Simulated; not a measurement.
```
H (Cmce, 4 atoms in the cell): from the cell to its phonons
1.0
     2.56609   -2.30394    0.00000
     2.56609    2.30394    0.00000
     0.00000    0.00000    4.61142
H
4
Direct
  0.94129 0.05871 0.05780
  0.44129 0.55871 0.44220
  0.55871 0.44129 0.55780
  0.05871 0.94129 0.94220
# method: DFT PBEsol, scalar-relativistic, plane waves, PAW
# program: unnamed code
# settings of one run: cutoff 420 eV, 6×6×6 k-mesh, 2×2×2 q-mesh, fixed occupations
# cost: 4 runs, 26 s in all on 4 threads of Arm Neoverse V2, shared host (the runs of this entry)
# notes: The program’s warnings: phonon interpolation lacks quadrupole term and vibrations at or below zero. Molecules or layers are held here by dispersion, which a functional without a dispersion term lacks, so the volume and the soft modes are poorly fixed (LDA binds such crystals far too tightly, GGAs too loosely). The program warns that the interpolation holds no quadrupole term, so branches close to Γ can be off in this crystal. The q mesh stands for a supercell only 6.9 Å across, so branches between the solved wavevectors are rough. These are harmonic frequencies at zero temperature: anharmonic shifts, linewidths and thermal expansion are left out.
# space group after relaxation (within 0.01 Å): Cmce
# volume per atom: 13.6 Å³
# gap on the k-mesh: 9.09 eV
# highest optical mode at the zone centre (no LO-TO term): 4234 cm⁻¹
# top of the zone-centre spectrum with the field: 4234 cm⁻¹
# lowest optical zone-centre mode: 87.1 cm⁻¹
# mean high-frequency dielectric constant: 1.47
# mean static dielectric constant: 1.50
# largest Born charge (third of the trace): 0 e
# lowest mode on the q mesh (acoustic modes at Γ apart): -67.0 cm⁻¹
# highest frequency on the path or at a solved wavevector: 4236 cm⁻¹
# imaginary modes on the 2×2×2 q mesh: yes
```

[Logs are printed without paths, hosts, clocks, repeated set-up lines and the standing remarks that a program may print on its own settings, such as how far it seeks lower states.]

[Hosts, paths, dates, database ids (printed as entryN), source tags and the programs' standing remarks are cut or masked in the printed files.]
